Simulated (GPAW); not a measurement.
**F K-edge XANES of BaF2 (Frankdicksonite, Fm-3m)**

Aim: the dependence of the F K near-edge features of BaF2 (Frankdicksonite, Fm-3m) on volume.

Program: GPAW 26.7.0. Level of theory: X-ray absorption from dipole matrix elements to empty bands, plane-wave PAW LDA. Results are calculated unless marked as measured.

Most raw output is cut from this account.

### 1. Set-up

It takes space group Fm-3m (No. 225, cubic). Conventional cell: a = 6.200 Å, b = 6.200 Å, c = 6.200 Å, α = 90.00°, β = 90.00°, γ = 90.00°. Nearest to Ba lie 8 F at 2.68 Å. F has 4 Ba at 2.68 Å nearest. Farther neighbours and most contacts between anions are not listed.

### 2. Ground state of the crystal

The ground state comes first: it tells whether the system has a gap, which decides how the excited electron is treated.

scf.py reads:

```python
import numpy as np
from ase import Atoms
from ase.parallel import parprint, paropen
from gpaw import GPAW, PW, FermiDirac, Mixer, MixerDif, setup_paths
from gpaw.test import gen
setup_paths.insert(0, '.')
gen('F', name='nch1s', xcname='LDA', corehole=(1, 0, 0), write_xml=True)
from gpaw.mpi import world
world.barrier()

atoms = Atoms('BaF2',
    cell=[[0, 3.10005, 3.10005],
     [3.10005, 0, 3.10005],
     [3.10005, 3.10005, 0]],
    scaled_positions=[[0, 0, 0],
     [0.75, 0.75, 0.75],
     [0.25, 0.25, 0.25]],
    pbc=True)
atoms.calc = calc = GPAW(legacy_gpaw=True, mode=PW(500), xc='LDA', setups={1: 'nch1s'},
    kpts={'size': (7, 7, 7), 'gamma': True}, occupations=FermiDirac(0.05),
    charge=0, mixer=Mixer(0.1, 5, 50), maxiter=150,
    convergence={'density': 0.0001}, txt='scf.txt')
energy = atoms.get_potential_energy() + calc.get_reference_energy()
ef = calc.get_fermi_level()
out = dict(energy=energy, fermi=ef, forces=atoms.get_forces().tolist())
parprint(f'all-electron energy {energy:.4f} eV, Fermi level {ef:.4f} eV')
ev = np.array([[calc.get_eigenvalues(k, s) for k in range(len(calc.get_ibz_k_points()))] for s in range(calc.get_number_of_spins())])
out['homo'], out['lumo'], out['counts'] = ev[ev < ef].max(), ev[ev > ef].min(), sorted(set((ev < ef).sum((0, 2)).tolist()))
out['filled'] = (ev[:, 0] < ef).sum(1).tolist()
import json
with paropen('out.json', 'w') as f:
    json.dump(out, f)
```

Launch:

```console
OMP_NUM_THREADS=1 mpirun -n 2 gpaw python scf.py
```

The job ended after 9.8 s (2 MPI ranks of Arm Neoverse V1, shared host; peak memory 0.18 GiB; 19 s of CPU time).

The mesh shows a gap of 6.42 eV, so the hole is first treated in a charged cell, without the excited electron.

### 3. Reference energy of the supercell

The photon energy needs a difference of total energies, so the cell and mesh of the coming hole run are first run without a hole.

Changes to scf.py since step 2:

```diff
@@ -10,12 +10,21 @@
 
-atoms = Atoms('BaF2',
-    cell=[[0, 3.10005, 3.10005],
-     [3.10005, 0, 3.10005],
-     [3.10005, 3.10005, 0]],
+atoms = Atoms('Ba4F8',
+    cell=[[0, -6.2001, 0],
+     [-6.2001, 0, 0],
+     [0, 0, -6.2001]],
     scaled_positions=[[0, 0, 0],
+     [0.5, 0, 0.5],
+     [0, 0.5, 0.5],
+     [0.5, 0.5, 0],
+     [0.25, 0.25, 0.25],
+     [0.75, 0.25, 0.75],
+     [0.25, 0.75, 0.75],
+     [0.75, 0.75, 0.25],
      [0.75, 0.75, 0.75],
-     [0.25, 0.25, 0.25]],
+     [0.25, 0.75, 0.25],
+     [0.75, 0.25, 0.25],
+     [0.25, 0.25, 0.75]],
     pbc=True)
-atoms.calc = calc = GPAW(legacy_gpaw=True, mode=PW(500), xc='LDA', setups={1: 'nch1s'},
-    kpts={'size': (7, 7, 7), 'gamma': True}, occupations=FermiDirac(0.05),
+atoms.calc = calc = GPAW(legacy_gpaw=True, mode=PW(500), xc='LDA', setups={4: 'nch1s'},
+    kpts={'size': (3, 3, 3), 'gamma': True}, occupations=FermiDirac(0.02),
     charge=0, mixer=Mixer(0.1, 5, 50), maxiter=150,
```

Elapsed: 29 s, on 2 MPI ranks; peak memory 0.27 GiB.

Reference energy: -906096.003 eV with the cores included.

### 4. Spectrum with FCH, F atom 2

The holes are 6.2 Å apart. In GPAW the data set carries the hole's charge, so charge=0 means a charged cell and charge=-1 a neutral one. The excited electron is left out and a uniform background balances the charge. After the field has converged, empty bands are computed with the density fixed and the dipole matrix elements are summed.

The absorber has 4 Ba at 2.68 Å (tetrahedral, site symmetry -43m).

xas.py reads:

```python
import numpy as np
from ase import Atoms
from ase.parallel import parprint, paropen
from gpaw import GPAW, PW, FermiDirac, Mixer, MixerDif, setup_paths
from gpaw.test import gen
setup_paths.insert(0, '.')
gen('F', name='fch1s', xcname='LDA', corehole=(1, 0, 1), write_xml=True)
from gpaw.mpi import world
world.barrier()

atoms = Atoms('Ba4F8',
    cell=[[0, -6.2001, 0],
     [-6.2001, 0, 0],
     [0, 0, -6.2001]],
    scaled_positions=[[0, 0, 0],
     [0.5, 0, 0.5],
     [0, 0.5, 0.5],
     [0.5, 0.5, 0],
     [0.25, 0.25, 0.25],
     [0.75, 0.25, 0.75],
     [0.25, 0.75, 0.75],
     [0.75, 0.75, 0.25],
     [0.75, 0.75, 0.75],
     [0.25, 0.75, 0.25],
     [0.75, 0.25, 0.25],
     [0.25, 0.25, 0.75]],
    pbc=True)
atoms.calc = calc = GPAW(legacy_gpaw=True, mode=PW(500), xc='LDA', setups={4: 'fch1s'},
    kpts={'size': (3, 3, 3), 'gamma': True}, occupations=FermiDirac(0.02),
    charge=0, mixer=Mixer(0.1, 5, 50), maxiter=150,
    convergence={'density': 0.0001}, txt='scf.txt')
energy = atoms.get_potential_energy() + calc.get_reference_energy()
ef = calc.get_fermi_level()
out = dict(energy=energy, fermi=ef, forces=atoms.get_forces().tolist())
parprint(f'all-electron energy {energy:.4f} eV, Fermi level {ef:.4f} eV')
ev = np.array([[calc.get_eigenvalues(k, s) for k in range(len(calc.get_ibz_k_points()))] for s in range(calc.get_number_of_spins())])
out['homo'], out['lumo'], out['counts'] = ev[ev < ef].max(), ev[ev > ef].min(), sorted(set((ev < ef).sum((0, 2)).tolist()))
out['filled'] = (ev[:, 0] < ef).sum(1).tolist()

from ase.units import Ha
from gpaw.xas import dipole_matrix_elements
nb = int(calc.get_number_of_electrons() / 2) + 144
top, nb = nb, nb + 8 + nb // 12
nscf = calc.fixed_density(kpts={'size': (4, 4, 4), 'gamma': True}, nbands=nb,
    convergence={'bands': top, 'eigenstates': 1e-5}, maxiter=60, txt='nscf.txt')
cell = atoms.cell.array
ops = [cell.T @ U.T @ np.linalg.inv(cell.T) for U in nscf.wfs.kd.symmetry.op_scc]
filled = [48]  # bands filled in the ground state, by spin
E = np.arange(-6, 34, 0.1)
fwhm = np.interp(E, [4, 25], [0.9, 3.5])
Y, X, zero, highest = 0, 0, 1e9, 1e9
for spin in range(nscf.get_number_of_spins()):
    wfs = nscf.wfs
    A = dipole_matrix_elements(wfs.setups[4])
    eps = np.zeros((wfs.kd.nibzkpts, nb))
    d = np.zeros((3, A.shape[1], wfs.kd.nibzkpts, nb), complex)
    for kpt in wfs.kpt_u:
        if kpt.s == spin and 4 in kpt.P_ani:
            eps[kpt.k] = kpt.eps_n * Ha
            d[:, :, kpt.k] = (kpt.weight * wfs.nspins / 2) ** 0.5 * np.inner(A, kpt.P_ani[4])
    world.sum(eps)
    world.sum(d)
    T = np.einsum('amkn,bmkn->abkn', d, d.conj()).real
    T = sum(np.einsum('ai,ijkn,bj->abkn', R, T, R) for R in ops) / len(ops)
    empty = np.ones_like(eps, bool) & (np.arange(nb) >= filled[spin])
    zero, highest = min(zero, eps[empty].min()), min(highest, eps[:, top - 1].min())
    lines = [(eps, T, empty)] if spin == 0 else lines + [(eps, T, empty)]
for eps, T, empty in lines:
    f = np.einsum('aakn->akn', T).reshape(3, -1)
    x = eps.ravel() - zero
    w = np.interp(x, E, fwhm) / 2.35482
    g = np.exp(-0.5 * ((E[:, None] - x) / w) ** 2) / (w * (2 * np.pi) ** 0.5)
    Y = Y + (f * empty.ravel()) @ g.T
    X = X + (f * ~empty.ravel()) @ g.T
out.update(E=E.round(2).tolist(), xas=Y.tolist(), xes=X.tolist(), zero=zero, valid=highest - zero, nk=len(eps), nb=nb)
for i in range(0, len(E), 10):
    parprint(f'{E[i]:7.2f}', *(f'{v:10.3e}' for v in Y[:, i]))
import json
with paropen('out.json', 'w') as f:
    json.dump(out, f)
```

Launch:

```console
OMP_NUM_THREADS=1 mpirun -n 2 gpaw python xas.py
```

The job ended after 3.9 min (2 MPI ranks; peak memory 0.5 GiB; 7.8 min of CPU time).

The F K spectrum, F atom 2, full core hole (charged cell) (energy from the lowest empty level; intensity scaled to a mean of 1 over the first 20 eV):

| E (eV) | intensity |
| --- | --- |
| -2.0 | 0.00 |
| -1.0 | 0.00 |
| 0.0 | 0.05 |
| 1.0 | 1.61 |
| 2.0 | 0.78 |
| 3.0 | 1.24 |
| 4.0 | 1.60 |
| 5.0 | 2.39 |
| 6.0 | 0.37 |
| 7.0 | 0.73 |
| 8.0 | 0.98 |
| 9.0 | 0.55 |
| 10.0 | 0.76 |
| 11.0 | 0.75 |
| 12.0 | 0.64 |
| 13.0 | 0.69 |
| 14.0 | 0.92 |
| 15.0 | 1.05 |
| 16.0 | 1.01 |
| 17.0 | 1.07 |
| 18.0 | 1.24 |
| 19.0 | 1.13 |
| 20.0 | 0.83 |
| 21.0 | 0.61 |
| 22.0 | 0.63 |
| 23.0 | 0.81 |
| 24.0 | 1.04 |
| 25.0 | 1.14 |
| 26.0 | 1.07 |
| 27.0 | 0.98 |
| 28.0 | 1.01 |
| 29.0 | 1.16 |
| 30.0 | 1.22 |
| 31.0 | 1.11 |

Main maxima below 24 eV (height): 1.3 eV (1.84), 4.7 eV (2.77), 7.7 eV (1.06), 10.4 eV (0.81) and 18.2 eV (1.24). A K edge sees empty p states on the absorber.

The hole costs E(hole) − E(ground) = 682.33 eV, and the lowest empty level of the hole cell on the spectrum's mesh lies at 7.72 eV, which puts the zero at 690.04 eV. One term is added: -9.89 eV, since the hole is spin-paired here and a spin-polarised one costs that much less in the free atom (computed apart). The photon energy is then 680.15 eV. The functional and the charged cell's background leave an error in such absolute values: in the free atom LDA prices this hole 4.7 eV below PBE (computed apart), and PBE is itself good to a few eV.

### 5. Supercell without a hole, the energy reference

The cell changes for the next run, so it gets a reference energy of its own.

The cell differs from the one that the last finished run ended in (a 6.200 → 6.137 Å, b 6.200 → 6.137 Å, c 6.200 → 6.137 Å).

Changes to scf.py since step 3:

```diff
@@ -11,5 +11,5 @@
 atoms = Atoms('Ba4F8',
-    cell=[[0, -6.2001, 0],
-     [-6.2001, 0, 0],
-     [0, 0, -6.2001]],
+    cell=[[0, -6.13746845, 0],
+     [-6.13746845, 0, 0],
+     [0, 0, -6.13746845]],
     scaled_positions=[[0, 0, 0],
```

Launch:

```console
OMP_NUM_THREADS=1 mpirun -n 2 gpaw python scf.py
```

Elapsed: 33 s, on 2 MPI ranks; peak memory 0.27 GiB.

Reference energy: -906096.129 eV with the cores included.

### 6. Spectrum with FCH, F atom 2

Shorter bonds are expected to push antibonding states and scattering resonances up, and longer ones down; the cell is scaled to test that.

Changed against the first core-hole run: volume scale from 1 to 0.97.

Changes to xas.py since step 4:

```diff
@@ -11,5 +11,5 @@
 atoms = Atoms('Ba4F8',
-    cell=[[0, -6.2001, 0],
-     [-6.2001, 0, 0],
-     [0, 0, -6.2001]],
+    cell=[[0, -6.13746845, 0],
+     [-6.13746845, 0, 0],
+     [0, 0, -6.13746845]],
     scaled_positions=[[0, 0, 0],
@@ -41,3 +41,3 @@
 from gpaw.xas import dipole_matrix_elements
-nb = int(calc.get_number_of_electrons() / 2) + 144
+nb = int(calc.get_number_of_electrons() / 2) + 140
 top, nb = nb, nb + 8 + nb // 12
```

Launch:

```console
OMP_NUM_THREADS=1 mpirun -n 2 gpaw python xas.py
```

It took 4.1 min on 2 MPI ranks; peak memory 0.49 GiB; 8.1 min of CPU time.

| E (eV) | first run | this run |
| --- | --- | --- |
| -2.0 | 0.00 | 0.00 |
| -1.0 | 0.00 | 0.00 |
| 0.0 | 0.05 | 0.08 |
| 1.0 | 1.61 | 1.69 |
| 2.0 | 0.78 | 0.69 |
| 3.0 | 1.24 | 1.22 |
| 4.0 | 1.60 | 1.52 |
| 5.0 | 2.39 | 2.67 |
| 6.0 | 0.37 | 0.41 |
| 7.0 | 0.73 | 0.62 |
| 8.0 | 0.98 | 1.05 |
| 9.0 | 0.55 | 0.58 |
| 10.0 | 0.76 | 0.70 |
| 11.0 | 0.75 | 0.77 |
| 12.0 | 0.64 | 0.63 |
| 13.0 | 0.69 | 0.65 |
| 14.0 | 0.92 | 0.87 |
| 15.0 | 1.05 | 1.03 |
| 16.0 | 1.01 | 1.02 |
| 17.0 | 1.07 | 1.03 |
| 18.0 | 1.24 | 1.21 |
| 19.0 | 1.13 | 1.21 |
| 20.0 | 0.83 | 0.93 |
| 21.0 | 0.61 | 0.65 |
| 22.0 | 0.63 | 0.59 |
| 23.0 | 0.81 | 0.71 |
| 24.0 | 1.04 | 0.94 |
| 25.0 | 1.14 | 1.11 |
| 26.0 | 1.07 | 1.10 |
| 27.0 | 0.98 | 0.99 |
| 28.0 | 1.01 | 0.95 |
| 29.0 | 1.16 | 1.06 |
| 30.0 | 1.22 | 1.21 |
| 31.0 | 1.11 | 1.20 |

The scaled spectrum changes by 8 % r.m.s. The highest intensity below 16 eV goes from 4.7 eV (2.77) to 4.8 eV (2.82).

The photon energy of the zero moves by +0.15 eV.

### 7. Supercell without a hole, the energy reference

The cell differs from the one that the last finished run ended in (a 6.137 → 6.261 Å, b 6.137 → 6.261 Å, c 6.137 → 6.261 Å).

Changes to scf.py since step 5:

```diff
@@ -11,5 +11,5 @@
 atoms = Atoms('Ba4F8',
-    cell=[[0, -6.13746845, 0],
-     [-6.13746845, 0, 0],
-     [0, 0, -6.13746845]],
+    cell=[[0, -6.26149112, 0],
+     [-6.26149112, 0, 0],
+     [0, 0, -6.26149112]],
     scaled_positions=[[0, 0, 0],
```

Launch:

```console
OMP_NUM_THREADS=1 mpirun -n 2 gpaw python scf.py
```

The job ended after 40 s (2 MPI ranks; peak memory 0.28 GiB; 80 s of CPU time).

Reference energy: -906095.802 eV with the cores included.

### 8. Spectrum with FCH, F atom 2

Changed against the first core-hole run: volume scale from 1 to 1.03.

Changes to xas.py since step 6:

```diff
@@ -11,5 +11,5 @@
 atoms = Atoms('Ba4F8',
-    cell=[[0, -6.13746845, 0],
-     [-6.13746845, 0, 0],
-     [0, 0, -6.13746845]],
+    cell=[[0, -6.26149112, 0],
+     [-6.26149112, 0, 0],
+     [0, 0, -6.26149112]],
     scaled_positions=[[0, 0, 0],
@@ -41,3 +41,3 @@
 from gpaw.xas import dipole_matrix_elements
-nb = int(calc.get_number_of_electrons() / 2) + 140
+nb = int(calc.get_number_of_electrons() / 2) + 149
 top, nb = nb, nb + 8 + nb // 12
```

Launch:

```console
OMP_NUM_THREADS=1 mpirun -n 2 gpaw python xas.py
```

Wall time 5.4 min (2 MPI ranks); peak memory 0.53 GiB; 11 min of CPU time.

| E (eV) | first run | this run |
| --- | --- | --- |
| -2.0 | 0.00 | 0.00 |
| -1.0 | 0.00 | 0.00 |
| 0.0 | 0.05 | 0.04 |
| 1.0 | 1.61 | 1.52 |
| 2.0 | 0.78 | 0.88 |
| 3.0 | 1.24 | 1.26 |
| 4.0 | 1.60 | 1.72 |
| 5.0 | 2.39 | 2.06 |
| 6.0 | 0.37 | 0.37 |
| 7.0 | 0.73 | 0.84 |
| 8.0 | 0.98 | 0.89 |
| 9.0 | 0.55 | 0.56 |
| 10.0 | 0.76 | 0.80 |
| 11.0 | 0.75 | 0.73 |
| 12.0 | 0.64 | 0.65 |
| 13.0 | 0.69 | 0.74 |
| 14.0 | 0.92 | 0.98 |
| 15.0 | 1.05 | 1.05 |
| 16.0 | 1.01 | 1.00 |
| 17.0 | 1.07 | 1.13 |
| 18.0 | 1.24 | 1.24 |
| 19.0 | 1.13 | 1.05 |
| 20.0 | 0.83 | 0.75 |
| 21.0 | 0.61 | 0.61 |
| 22.0 | 0.63 | 0.69 |
| 23.0 | 0.81 | 0.92 |
| 24.0 | 1.04 | 1.13 |
| 25.0 | 1.14 | 1.15 |
| 26.0 | 1.07 | 1.04 |
| 27.0 | 0.98 | 1.00 |
| 28.0 | 1.01 | 1.10 |
| 29.0 | 1.16 | 1.21 |
| 30.0 | 1.22 | 1.18 |
| 31.0 | 1.11 | 1.00 |

Against the first run the r.m.s. difference is 8 %. The highest intensity below 16 eV goes from 4.7 eV (2.77) to 4.6 eV (2.73).

The photon energy of the zero moves by -0.14 eV.

### 9. Supercell without a hole, the energy reference

The cell differs from the one that the last finished run ended in (a 6.261 → 6.381 Å, b 6.261 → 6.381 Å, c 6.261 → 6.381 Å).

Changes to scf.py since step 7:

```diff
@@ -11,5 +11,5 @@
 atoms = Atoms('Ba4F8',
-    cell=[[0, -6.26149112, 0],
-     [-6.26149112, 0, 0],
-     [0, 0, -6.26149112]],
+    cell=[[0, -6.38078621, 0],
+     [-6.38078621, 0, 0],
+     [0, 0, -6.38078621]],
     scaled_positions=[[0, 0, 0],
```

Launch:

```console
OMP_NUM_THREADS=1 mpirun -n 2 gpaw python scf.py
```

The job ended after 39 s (2 MPI ranks; peak memory 0.29 GiB).

Reference energy: -906095.244 eV with the cores included.

### 10. Spectrum with FCH, F atom 2

Changed against the first core-hole run: volume scale from 1 to 1.09.

Changes to xas.py since step 8:

```diff
@@ -11,5 +11,5 @@
 atoms = Atoms('Ba4F8',
-    cell=[[0, -6.26149112, 0],
-     [-6.26149112, 0, 0],
-     [0, 0, -6.26149112]],
+    cell=[[0, -6.38078621, 0],
+     [-6.38078621, 0, 0],
+     [0, 0, -6.38078621]],
     scaled_positions=[[0, 0, 0],
@@ -41,3 +41,3 @@
 from gpaw.xas import dipole_matrix_elements
-nb = int(calc.get_number_of_electrons() / 2) + 149
+nb = int(calc.get_number_of_electrons() / 2) + 157
 top, nb = nb, nb + 8 + nb // 12
```

Launch:

```console
OMP_NUM_THREADS=1 mpirun -n 2 gpaw python xas.py
```

It took 6.4 min on 2 MPI ranks; peak memory 0.56 GiB.

| E (eV) | first run | this run |
| --- | --- | --- |
| -2.0 | 0.00 | 0.00 |
| -1.0 | 0.00 | 0.00 |
| 0.0 | 0.05 | 0.02 |
| 1.0 | 1.61 | 1.31 |
| 2.0 | 0.78 | 1.08 |
| 3.0 | 1.24 | 1.31 |
| 4.0 | 1.60 | 2.01 |
| 5.0 | 2.39 | 1.39 |
| 6.0 | 0.37 | 0.43 |
| 7.0 | 0.73 | 0.99 |
| 8.0 | 0.98 | 0.71 |
| 9.0 | 0.55 | 0.64 |
| 10.0 | 0.76 | 0.84 |
| 11.0 | 0.75 | 0.72 |
| 12.0 | 0.64 | 0.70 |
| 13.0 | 0.69 | 0.85 |
| 14.0 | 0.92 | 1.05 |
| 15.0 | 1.05 | 1.04 |
| 16.0 | 1.01 | 1.04 |
| 17.0 | 1.07 | 1.22 |
| 18.0 | 1.24 | 1.17 |
| 19.0 | 1.13 | 0.88 |
| 20.0 | 0.83 | 0.66 |
| 21.0 | 0.61 | 0.67 |
| 22.0 | 0.63 | 0.89 |
| 23.0 | 0.81 | 1.13 |
| 24.0 | 1.04 | 1.21 |
| 25.0 | 1.14 | 1.12 |
| 26.0 | 1.07 | 1.05 |
| 27.0 | 0.98 | 1.13 |
| 28.0 | 1.01 | 1.22 |
| 29.0 | 1.16 | 1.17 |
| 30.0 | 1.22 | 0.99 |

The scaled spectrum changes by 23 % r.m.s. The highest intensity below 16 eV goes from 4.7 eV (2.77) to 4.5 eV (2.65).

The photon energy of the zero moves by -0.40 eV.

### 11. The volumes side by side

| volume | nearest distance (Å) | shift of the zero (eV) | maximum 1 (eV above own zero) | maximum 2 (eV above own zero) | maximum 3 (eV above own zero) | maximum 4 (eV above own zero) |
| --- | --- | --- | --- | --- | --- | --- |
| 0.97 | 2.658 | +0.15 | 1.2 | 4.8 | 7.8 | 18.5 |
| 1 | 2.685 | +0.00 | 1.3 | 4.7 | 7.7 | 18.2 |
| 1.03 | 2.711 | -0.14 | 1.3 | 4.6 | 7.5 | 17.9 |
| 1.09 | 2.763 | -0.40 | 1.4 | 4.5 | 7.2 | 17.4 |

The curves, each shifted by its zero's change so that they share one photon-energy axis, counted from the zero at V × 1:

| E (eV) | V × 0.97 | V × 1 | V × 1.03 | V × 1.09 |
| --- | --- | --- | --- | --- |
| -2.0 | 0.00 | 0.00 | 0.00 | 0.00 |
| -1.0 | 0.00 | 0.00 | 0.00 | 0.00 |
| 0.0 | 0.03 | 0.05 | 0.09 | 0.18 |
| 1.0 | 1.43 | 1.61 | 1.75 | 1.96 |
| 2.0 | 0.88 | 0.78 | 0.74 | 0.82 |
| 3.0 | 1.13 | 1.24 | 1.32 | 1.50 |
| 4.0 | 1.46 | 1.60 | 1.94 | 2.65 |
| 5.0 | 2.81 | 2.39 | 1.59 | 0.53 |
| 6.0 | 0.51 | 0.37 | 0.38 | 0.62 |
| 7.0 | 0.53 | 0.73 | 0.93 | 1.00 |
| 8.0 | 1.06 | 0.98 | 0.81 | 0.58 |
| 9.0 | 0.63 | 0.55 | 0.58 | 0.76 |
| 10.0 | 0.66 | 0.76 | 0.82 | 0.80 |
| 11.0 | 0.79 | 0.75 | 0.71 | 0.70 |
| 12.0 | 0.64 | 0.64 | 0.65 | 0.73 |
| 13.0 | 0.63 | 0.69 | 0.77 | 0.95 |
| 14.0 | 0.83 | 0.92 | 1.00 | 1.07 |
| 15.0 | 1.02 | 1.05 | 1.05 | 1.01 |
| 16.0 | 1.02 | 1.01 | 1.01 | 1.11 |
| 17.0 | 1.02 | 1.07 | 1.15 | 1.24 |
| 18.0 | 1.19 | 1.24 | 1.23 | 1.07 |
| 19.0 | 1.23 | 1.13 | 1.01 | 0.77 |
| 20.0 | 0.98 | 0.83 | 0.71 | 0.63 |
| 21.0 | 0.68 | 0.61 | 0.61 | 0.74 |
| 22.0 | 0.58 | 0.63 | 0.72 | 0.99 |
| 23.0 | 0.69 | 0.81 | 0.96 | 1.19 |
| 24.0 | 0.91 | 1.04 | 1.14 | 1.18 |
| 25.0 | 1.09 | 1.14 | 1.14 | 1.08 |
| 26.0 | 1.11 | 1.07 | 1.03 | 1.07 |
| 27.0 | 1.00 | 0.98 | 1.01 | 1.17 |
| 28.0 | 0.94 | 1.01 | 1.12 | 1.22 |
| 29.0 | 1.04 | 1.16 | 1.22 | 1.11 |
| 30.0 | 1.19 | 1.22 | 1.16 | 0.92 |

### 12. Results

```json
{
 "absorber and edge": "F K, atom 2 of the ground-state input (counted from 1)",
 "surroundings": "4 Ba at 2.68 Å (tetrahedral, site symmetry -43m)",
 "highest intensity below 16 eV": "4.7 eV above the zero, height 2.77",
 "photon energy of the zero, with the added terms": "680.2 eV (raw 690.0 eV; LDA puts this hole about 5 eV below PBE, itself good to a few eV)"
}
```

**Reading.** From V × 0.97 to V × 1.09 the nearest distance grows by 0.105 Å and the zero moves by -0.55 eV. Above their own zero, the maxima move from 1.2 to 1.4 eV, from 4.8 to 4.5 eV, from 7.8 to 7.2 eV and from 18.5 to 17.4 eV. The one highest in energy moves most, in the direction that the rule ΔE·R² ≈ constant for scattering resonances gives. The F K edge of atom 2, with 4 Ba at 2.68 Å (tetrahedral, site symmetry -43m), has its highest intensity of the first 16 eV at 4.7 eV above the zero, near 685 eV in photon energy (LDA puts this hole about 5 eV below PBE, itself good to a few eV), 2.8 times the mean level of the first 20 eV (Gaussian full width 0.9 eV up to 4 eV, rising linearly to 3.5 eV at 25 eV). The holes are only 6.2 Å apart, so the shape is probably not converged with cell size; no larger cell was run here. The mesh is coarse (0.25 Å⁻¹ between points), so small maxima may be mesh ripples. Lifetime broadening is put in by hand, and intensities beyond about 20 eV depend on it and on the partial waves. The structure is a published determination, not relaxed.

[Logs are printed without paths, hosts, clocks, repeated set-up lines and the standing remarks that a program may print on its own settings, such as how far it seeks lower states.]

[Hosts, paths, dates, database ids (printed as entryN), source tags and the programs' standing remarks are cut or masked in the printed files.]

[Lists of maxima count a maximum above −3 eV only where it reaches 4 % of the highest in the window and stands out from its surroundings by 2 % of it (1.5 % where it reaches 55 %); shoulders and weaker maxima are passed over, and of the rest the first, up to two pre-edge ones and the few strongest are named.]
